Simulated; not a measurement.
## Re (P6_3/mmc, 2 atoms in the cell): free strain along b against strain, fitted and tested on a withheld row

System: Re (P6_3/mmc, 2 atoms in the cell), 2 Re in the cell. From the study “Re (P6_3/mmc, 2 atoms in the cell): modes against uniaxial strain along c”.

Method: DFT PBEsol, scalar-relativistic, plane waves, PAW; PAW set soft_1. Settings shared by all rows: cutoff 420 eV. Spin-orbit coupling is left out, which can matter for the heavy elements here. The PAW files were made for PBE; the program adapts parts of them to the functional of the run, but their partial waves stay those of PBE, an approximation that was not tested in this session. Only the zone centre was solved, so an instability at another wavevector cannot show here.

Stress is positive in compression; energies are extrapolated to zero smearing, and E0 is that at rest; the edges not held and the atoms are relaxed in each cell; all runs use 18×18×12 k points and Methfessel-Paxton smearing of 0.2 eV.

Computed values, one withheld:

```
strain (%)  free strain along b (%)
        -4                    1.188
        -3                    0.861
        -2                    0.549
        -1                    0.262
         0                    0.000
         1                        ?
         2                   -0.456
         3                   -0.651
         4                   -0.840
```

Fit the rows given and predict the free strain along b at strain = 1 %.

**Law.** A free edge answers a strain in proportion at first, so a cubic holds the ratio and its change. In symbols, y = c0 + c1 x + c2 x² + c3 x³, both in %, with free strain along b in %.

**Fit.** Least squares on 8 rows gives c0 = 0.0026983, c1 = -0.25009, c2 = 0.010866 and c3 = -2.1413e-4.

```
strain (%)  computed      fit  computed − fit
        -4     1.188   1.1906         -0.0026
        -3     0.861   0.8565          0.0045
        -2     0.549   0.5481          0.0009
        -1     0.262   0.2639         -0.0019
         0     0.000   0.0027         -0.0027
         2    -0.456  -0.4557         -0.0003
         3    -0.651  -0.6556          0.0046
         4    -0.840  -0.8375         -0.0025
```

At zero strain the ratio is −c1 = 0.25, the Poisson ratio for this pair of directions.

**Prediction.** At strain = 1 % the law predicts -0.2367 %. The computed value is -0.243 %, 0.0063 below the prediction (2.6 % of it). The row lies between fitted rows, so this is an interpolation. The miss is 2.2 times the rms residual of the fit, 0.0029.

Measured cost of this study's runs, whether or not they are used above (PBEsol, Re, 2 atoms, cutoff 420 eV), all on 4 threads of Intel Xeon at 2.50GHz (Skylake/Cascade Lake), shared host:

| run | k-mesh | runs | wall time |
| --- | --- | --- | --- |
| cell relaxation | 18×18×10 | 1 | 19 s |
| cell relaxation | 18×18×12 | 9 | 16 to 57 s each |
| DFPT phonons | 18×18×12 | 9 | 47 to 64 s each |

[Logs are printed without paths, hosts, clocks, repeated set-up lines and the standing remarks that a program may print on its own settings, such as how far it seeks lower states.]

[Hosts, paths, dates, database ids (printed as entryN), source tags and the programs' standing remarks are cut or masked in the printed files.]
